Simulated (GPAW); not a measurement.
# The O K excitation threshold of LiTiO2 (R3m) under uniform strain

For each volume the threshold was computed as E(hole, excited electron kept) − E(ground) (GPAW, LDA, 16-atom cell, total energies on 4×4×4 k points, hole spin-paired). The values are raw, 9 eV above the value with the free atom's term for the hole's spin taken off; only their change is used. The threshold is the spectrum's zero, where absorption may be weak, not the visible edge.

| volume | ln(V/V₀) | threshold (eV) |
| --- | --- | --- |
| V × 0.94 | -0.06188 | 535.175 |
| V × 1 | +0.00000 | ? |
| V × 1.03 | +0.02956 | 534.944 |
| V × 1.09 | +0.08618 | 534.787 |

**Question.** Fit a straight line in ln(V/V₀), give its slope, and predict the threshold at V × 1.

The means of the given rows are x̄ = +0.01795 and Ē = 534.969 eV. Σ(x − x̄)(E − Ē) = -0.02915 and Σ(x − x̄)² = 0.01116, so the slope is -2.61 eV, and the line passes the given rows within 0.006 eV. At x = +0.00000 it gives 534.969 + (-2.61) × (-0.01795) = 535.016 eV. The run gives 535.019 eV, a miss of -0.003 eV over a total move of -0.388 eV. The slope is the clamped-ion volume deformation potential of the Fermi level against the O 1s level, with the hole's relaxation included: the threshold falls by 0.026 eV for 1 % of expansion. The excited electron's band filling changes with volume too and isn't taken out.

Wall times in the study that this comes from, which may hold more runs than are used here (GPAW, LDA, LiTiO2, cutoff 500 eV), all on 2 MPI ranks of Arm Neoverse V1, shared host:

| run | atoms | k-mesh | spectrum's k-mesh | empty bands | core hole | wall time |
| --- | --- | --- | --- | --- | --- | --- |
| SCF | 4 | 10×10×10 | – | – | – | 2.9 min |
| core-level spectrum | 16 | 4×4×4 | 5×5×5 | 115 | XCH | 11 min |
| core-level spectrum | 16 | 4×4×4 | 5×5×5 | 109 | XCH | 7.5 min |
| core-level spectrum | 16 | 4×4×4 | 5×5×5 | 117 | XCH | 11 min |
| core-level spectrum | 16 | 4×4×4 | 5×5×5 | 123 | XCH | 16 min |

[Hosts, paths, dates, database ids (printed as entryN), source tags and the programs' standing remarks are cut or masked in the printed files.]

[Lists of maxima count a maximum above −3 eV only where it reaches 4 % of the highest in the window and stands out from its surroundings by 2 % of it (1.5 % where it reaches 55 %); shoulders and weaker maxima are passed over, and of the rest the first, up to two pre-edge ones and the few strongest are named.]
